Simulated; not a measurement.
CdTe (F-43m): how ε∞ follows the gap

The empty bands of CdTe (F-43m) are shifted up rigidly by Δ, and ε∞ is computed for each shift.

It takes space group F-43m (No. 216, cubic). Conventional cell: a = 6.410 Å, b = 6.410 Å, c = 6.410 Å, α = 90.00°, β = 90.00°, γ = 90.00°. Te on site c is surrounded by 4 Cd at 2.78 Å. Cd on site a is surrounded by 4 Te at 2.78 Å.

Method: PBE, independent particles, k-mesh 6×6×6 with interpolation inside its cells, Gaussian parameter 0.1 eV.

Launch of the response step: `dft run input.yaml --threads 4 --pin off --max-ram 8192MiB --backend cpu --events-out ev --progress --plain --runs-dir out`. The series took 36 s in all, on 4 threads of Arm Neoverse V2, on a shared host.

```tsv
Δ (eV)	ε∞
0.00	?
0.40	8.213
0.80	7.596
1.20	7.093
1.60	6.671
2.00	6.312
```

With one effective transition at E₀ and fixed dipole strength, ε∞ − 1 = A/(E₀ + Δ), so 1/(ε∞ − 1) is linear in Δ.

Working, on the rows shown:

| x = Δ (eV) | y = 1/(ε∞ − 1) |
| --- | --- |
| 0.4 | 0.138639 |
| 0.8 | 0.151607 |
| 1.2 | 0.164123 |
| 1.6 | 0.176336 |
| 2 | 0.188253 |

Means: x̄ = 1.2, ȳ = 0.16379. Σ(x − x̄)(y − ȳ) = 0.04958, Σ(x − x̄)² = 1.6. Slope = 0.04958 / 1.6 = 0.03099; intercept = ȳ − slope · x̄ = 0.1266. Turned back into ε∞, the line misses the rows shown by at most 0.019.

Task: What does the fit predict for the withheld row, and how well does it do?

Result: At x = 0 the line gives y = 0.1266, that is 8.899. The run gave 9.002, so the extrapolation is off by 0.1, 4 % of the range in the table.

Refitted with all rows, the slope is 0.03157 and the intercept 0.12575. These give E₀ = intercept/slope = 4.0 eV, far above the least direct gap of 0.87 eV: most of the screening comes from transitions well over the edge. Over the first step ε∞ falls by 22 % per eV. The cell comes from an older database entry, whose edges can be off by a per cent or so. Excitons are left out and so are local fields; PBE gaps are as a rule too small. Spin-orbit coupling is left out.

[Logs are printed without paths, hosts, clocks, repeated set-up lines and the standing remarks that a program may print on its own settings, such as how far it seeks lower states.]
